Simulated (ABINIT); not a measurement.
# A GW chain in ABINIT: Cu2O (Cuprite)

Wanted: ground state, empty states, screening and self-energy for Cu2O (Cuprite).

Program: ABINIT 10.8.3. Level of theory: LDA and many-body steps on it, plane waves. Results are calculated unless marked as measured.

Most raw output is cut from this account.

The database entry behind the starting cell differs from later determinations by our own check (0.1 to 0.3 % short, probably kX units), so it need not match the best structure at ambient conditions.

In doubt: a PseudoDojo file used here is known to give poor structures and forces, which bears on pressures, cells, forces and phonons.

## Step 1: Set-up

It takes space group Pn-3m (No. 224, cubic). The conventional cell has a = 4.260 Å, b = 4.260 Å, c = 4.260 Å, α = 90.00°, β = 90.00°, γ = 90.00°. Nearest to Cu lie 2 O at 1.84 Å. O has 4 Cu at 1.84 Å nearest. Farther neighbours and most contacts between anions are not listed.

The cell and positions come from the Crystallography Open Database and are kept as given unless a step says otherwise.

## Step 2: Ground state

This step: ABINIT 10.8.3; DFT, LDA, plane waves, norm-conserving pseudopotentials.

The ground-state density comes first.

File run.abi:

```
acell 3*1.0 Angstrom
rprim 
  4.260000000000 0.000000000000 0.000000000000
  0.000000000000 4.260000000000 0.000000000000
  0.000000000000 0.000000000000 4.260000000000
ntypat 2
znucl 29 8
natom 6
typat 1 1 1 1 2 2
xred 
  0.250000000000 0.250000000000 0.250000000000
  0.250000000000 0.750000000000 0.750000000000
  0.750000000000 0.750000000000 0.250000000000
  0.750000000000 0.250000000000 0.750000000000
  0.000000000000 0.000000000000 0.000000000000
  0.500000000000 0.500000000000 0.500000000000
pp_dirpath "pseudos"
pseudos "Cu.upf, O.upf"
ecut 38
ngkpt 6 6 6
nshiftk 1
shiftk 0 0 0
kptopt 1
chksymbreak 0
nband 51
occopt 1
tolvrs 1e-10
nstep 60
prtwf 0
optforces 0
optstress 0
indata_prefix "in"
outdata_prefix "out"
tmpdata_prefix "tmp"
```

Started as:

```
> OMP_NUM_THREADS=1 mpirun -n 4 abinit run.abi > log
```

Wall time 2.4 min (4 MPI ranks of Intel Xeon Platinum 8259CL at 2.50GHz (Skylake/Cascade Lake), shared host); peak memory 0.46 GiB; 9.6 min of CPU time.

This step gave:

| Quantity | Value |
| --- | --- |
| total energy | -21517.8523 eV |
| gap | 0.5080 eV |
| k of the valence top | 0, 0, 0 |
| k of the conduction bottom | 0, 0, 0 |
| least direct gap | 0.5080 eV |

The gap is direct, at Γ.

## Step 3: Bands along the symmetry lines

The cheap functional maps the bands first; the places of the edges decide which points the dearer methods must see.

File run.abi:

```
acell 3*1.0 Angstrom
rprim 
  4.260000000000 0.000000000000 0.000000000000
  0.000000000000 4.260000000000 0.000000000000
  0.000000000000 0.000000000000 4.260000000000
ntypat 2
znucl 29 8
natom 6
typat 1 1 1 1 2 2
xred 
  0.250000000000 0.250000000000 0.250000000000
  0.250000000000 0.750000000000 0.750000000000
  0.750000000000 0.750000000000 0.250000000000
  0.750000000000 0.250000000000 0.750000000000
  0.000000000000 0.000000000000 0.000000000000
  0.500000000000 0.500000000000 0.500000000000
pp_dirpath "pseudos"
pseudos "Cu.upf, O.upf"
ecut 38
iscf -2
irdden 1
kptopt 0
nkpt 50
kpt 
  0.00000000 0.00000000 0.00000000
  0.00000000 0.06250000 0.00000000
  0.00000000 0.12500000 0.00000000
  0.00000000 0.18750000 0.00000000
  0.00000000 0.25000000 0.00000000
  0.00000000 0.31250000 0.00000000
  0.00000000 0.37500000 0.00000000
  0.00000000 0.43750000 0.00000000
  0.00000000 0.50000000 0.00000000
  0.06250000 0.50000000 0.00000000
  0.12500000 0.50000000 0.00000000
  0.18750000 0.50000000 0.00000000
  0.25000000 0.50000000 0.00000000
  0.31250000 0.50000000 0.00000000
  0.37500000 0.50000000 0.00000000
  0.43750000 0.50000000 0.00000000
  0.50000000 0.50000000 0.00000000
  0.43750000 0.43750000 0.00000000
  0.37500000 0.37500000 0.00000000
  0.31250000 0.31250000 0.00000000
  0.25000000 0.25000000 0.00000000
  0.18750000 0.18750000 0.00000000
  0.12500000 0.12500000 0.00000000
  0.06250000 0.06250000 0.00000000
  0.00000000 0.00000000 0.00000000
  0.06250000 0.06250000 0.06250000
  0.12500000 0.12500000 0.12500000
  0.18750000 0.18750000 0.18750000
  0.25000000 0.25000000 0.25000000
  0.31250000 0.31250000 0.31250000
  0.37500000 0.37500000 0.37500000
  0.43750000 0.43750000 0.43750000
  0.50000000 0.50000000 0.50000000
  0.43750000 0.50000000 0.43750000
  0.37500000 0.50000000 0.37500000
  0.31250000 0.50000000 0.31250000
  0.25000000 0.50000000 0.25000000
  0.18750000 0.50000000 0.18750000
  0.12500000 0.50000000 0.12500000
  0.06250000 0.50000000 0.06250000
  0.00000000 0.50000000 0.00000000
  0.50000000 0.50000000 0.50000000
  0.50000000 0.50000000 0.43750000
  0.50000000 0.50000000 0.37500000
  0.50000000 0.50000000 0.31250000
  0.50000000 0.50000000 0.25000000
  0.50000000 0.50000000 0.18750000
  0.50000000 0.50000000 0.12500000
  0.50000000 0.50000000 0.06250000
  0.50000000 0.50000000 0.00000000
istwfk *1
nband 51
nbdbuf 2
tolwfr 1e-08
nstep 40
prtwf 0
prtvol 0
indata_prefix "in"
outdata_prefix "out"
tmpdata_prefix "tmp"
```

Wall time 3 min (4 MPI ranks); peak memory 0.53 GiB; 12 min of CPU time.

Numbers from this step:

* gap: 0.5080 eV
* k of the valence top: 0, 0, 0
* k of the conduction bottom: 0, 0, 0
* least direct gap: 0.5080 eV

The gap is 0.508 eV, as in the run before at this level.

The electronic bands at the labelled points (eV, zero at the top of the highest filled band):

```tsv
point	band 41	band 42	band 43	band 44	band 45	band 46	band 47	band 48
Γ	-1.45	0.00	0.00	0.00	0.51	1.19	1.19	7.82
halfway	-1.50	-1.36	-0.16	-0.16	1.03	2.13	2.56	6.96
X	-1.17	-1.17	-0.42	-0.42	2.23	2.23	4.21	4.21
halfway	-1.22	-1.22	-0.56	-0.56	2.21	2.21	3.87	3.87
M	-1.19	-1.19	-0.67	-0.67	1.89	1.89	3.80	3.80
halfway	-1.46	-1.21	-0.57	-0.30	1.44	2.51	3.13	5.35
Γ	-1.45	0.00	0.00	0.00	0.51	1.19	1.19	7.82
halfway	-1.47	-0.84	-0.84	-0.50	1.83	3.12	3.12	4.57
R	-1.05	-0.54	-0.54	-0.54	2.40	2.40	2.40	4.81
halfway	-1.23	-1.07	-0.73	-0.57	2.28	2.86	3.05	4.44
X	-1.17	-1.17	-0.42	-0.42	2.23	2.23	4.21	4.21
jump to R	-1.05	-0.54	-0.54	-0.54	2.40	2.40	2.40	4.81
halfway	-0.93	-0.93	-0.91	-0.58	1.74	3.25	3.25	3.45
M	-1.19	-1.19	-0.67	-0.67	1.89	1.89	3.80	3.80
```

## Step 4: Empty states on the mesh, 4×4×4 mesh, 140 bands

The sums over transitions need many empty states on a uniform mesh; this step solves for them.

File run.abi:

```
acell 3*1.0 Angstrom
rprim 
  4.260000000000 0.000000000000 0.000000000000
  0.000000000000 4.260000000000 0.000000000000
  0.000000000000 0.000000000000 4.260000000000
ntypat 2
znucl 29 8
natom 6
typat 1 1 1 1 2 2
xred 
  0.250000000000 0.250000000000 0.250000000000
  0.250000000000 0.750000000000 0.750000000000
  0.750000000000 0.750000000000 0.250000000000
  0.750000000000 0.250000000000 0.750000000000
  0.000000000000 0.000000000000 0.000000000000
  0.500000000000 0.500000000000 0.500000000000
pp_dirpath "pseudos"
pseudos "Cu.upf, O.upf"
ecut 38
ngkpt 4 4 4
nshiftk 1
shiftk 0 0 0
kptopt 1
chksymbreak 0
iscf -2
irdden 1
istwfk *1
nband 140
nbdbuf 12
tolwfr 1e-09
nstep 60
prtvol 0
indata_prefix "in"
outdata_prefix "out"
tmpdata_prefix "tmp"
```

Elapsed: 2.3 min, on 4 MPI ranks; peak memory 0.47 GiB.

Numbers from this step:

```yaml
gap: 0.5080 eV
k_of_the_valence_top: 0, 0, 0
k_of_the_conduction_bottom: 0, 0, 0
least_direct_gap: 0.5080 eV
k_points_computed: 10
lowest_point_of_the_top_converged_band_above_the_valence_top: 53.0587 eV
```

On this mesh the gap is 0.508 eV.

## Step 5: Screening, 4×4×4 mesh, 128 bands, screening to 103.4 eV

The RPA dielectric matrix is built and inverted for each q.

This step: RPA screening on LDA, plane waves, norm-conserving pseudopotentials.

Edit run.abi of step 4 so:

```diff
@@ -24,10 +24,11 @@
 chksymbreak 0
-iscf -2
-irdden 1
 istwfk *1
-nband 140
-nbdbuf 12
-tolwfr 1e-09
-nstep 60
-prtvol 0
+occopt 1
+irdwfk 1
+optdriver 3
+nband 128
+ecuteps 3.8
+inclvkb 2
+awtr 1
+symchi 1
 indata_prefix "in"
```

Wall time 3.8 min (4 MPI ranks); peak memory 1.8 GiB; 15 min of CPU time.

Numbers from this step:

```yaml
eps_infinity_with_local_fields_on_this_mesh_along_the_program_s_q_direction: 11.43
the_same_without_local_fields: 12.05
plasma_frequency: 39.62 eV
plane_waves_in_the_screening_matrix: 179
```

Local fields lower ε∞ by 5 %.

## Step 6: Self-energy, 4×4×4 mesh, 128 bands, screening to 103.4 eV

The self-energy is evaluated for the states that the input lists, and the levels follow from it, in one-shot runs by the linearised quasiparticle equation.

This step: G0W0 on LDA, plane waves, norm-conserving pseudopotentials.

Edit run.abi of step 5 so:

```diff
@@ -27,8 +27,15 @@
 irdwfk 1
-optdriver 3
+optdriver 4
 nband 128
+gwcalctyp 0
+ecutsigx 38
+symsigma 1
+nkptgw 1
+kptgw 
+  0.0000000000 0.0000000000 0.0000000000
+bdgw 
+  42 47
 ecuteps 3.8
-inclvkb 2
-awtr 1
-symchi 1
+irdscr 1
+ppmodel 1
 indata_prefix "in"
```

It took 17 s on 4 MPI ranks; peak memory 1.6 GiB; 65 s of CPU time.

This step gave:

```
G0W0 gap on the points computed              : 1.341 eV
starting gap on the mesh                     : 0.5080 eV
k of the valence top                         : 0, 0, 0
k of the conduction bottom                   : 0, 0, 0
Z at the valence top                         : 0.747
Z at the conduction bottom                   : 0.757
least direct G0W0 gap on the computed points : 1.341 eV
```

The gap on the mesh goes from 0.51 eV to 1.34 eV, a correction of +0.83 eV.

Limits: finite bands, cutoff and mesh; d shell near the gap, gap tends to lie low; coarse k mesh. v1 is the top filled band, c1 the lowest empty one. Levels before and after the correction, in eV, zero at the valence-band top of each column:

```tsv
	conduction bottom	valence top
Kohn-Sham	0.51	0.00
G0W0	1.34	0.00
```

```tsv
	level	energy (eV)
Kohn-Sham	Γ v3-v1	0.000
Kohn-Sham	Γ c1	0.508
Kohn-Sham	Γ c2-c3	1.194
G0W0	Γ v3-v1	0.000
G0W0	Γ c1	1.341
G0W0	Γ c2-c3	1.533
```

## Step 7: Where the time went

Times are wall times on 4 MPI ranks of Intel Xeon Platinum 8259CL at 2.50GHz (Skylake/Cascade Lake), shared host, good to a factor of about two.

```tsv
step	time	share	memory (GiB)
ground state	2.4 min	21 %	0.46
bands along the symmetry lines	3 min	25 %	0.53
empty states on the mesh	2.3 min	20 %	0.47
screening	3.8 min	32 %	1.8
self-energy	17 s	2 %	1.6
```

## Step 8: Summary of results

| Quantity | Value |
| --- | --- |
| LDA gap | 0.51 eV, direct |
| G0W0 gap on the mesh | 1.34 eV |
| GW settings | 4×4×4 mesh, 128 bands, screening to 103.4 eV, Godby-Needs plasmon pole |
| known limits | not at the basis limit; d shell near the gap, gap tends to lie low; coarse k mesh |

G0W0 moves the gap on the mesh from 0.51 eV to 1.34 eV (+0.83 eV), with Z of 0.75 and 0.76 at the edges. Local fields lower the RPA ε∞ on this mesh from 12.05 to 11.43. Only 1 of the mesh's irreducible points was corrected, so a valley elsewhere could overtake. Bands and cutoff are finite, so the gap is not at the basis limit. The miss can reach some tenths of an eV and take either sign; the mesh is an error of its own. In the G0W0 run levels were corrected at 1 k point alone, so a gap called «on the mesh» is the least over those, and an edge elsewhere would be missed. The 4×4×4 mesh is coarse for this cell, which bears on the long-range parts of exchange and screening. A d shell, filled or nearly so, lies near the gap. One-shot GW converges very slowly in bands there, not always from below, and on a semilocal start the gap tends to come out low; starts rich in exact exchange can overshoot instead.

[Paths, hosts, dates, memory and timing lines, banners, echoed tables and standing remarks are left out of the program output.]

[Logs are printed without paths, hosts, clocks, repeated set-up lines and the standing remarks that a program may print on its own settings, such as how far it seeks lower states.]

[Runs of the session that timed out or met a known fault of the program may be left out.]

[Hosts, paths, dates, database ids (printed as entryN), source tags and the programs' standing remarks are cut or masked in the printed files.]

[G0W0 gaps are taken among the corrected bands and points alone; a level outside them can change the order at an edge.]

[Where the unnamed code stands beside ABINIT at settings called matched, ABINIT's density can come from a denser mesh and the files from another edition; pairs whose starting gaps differed by over 0.03 eV were left out, so agreement reads better than it is.]
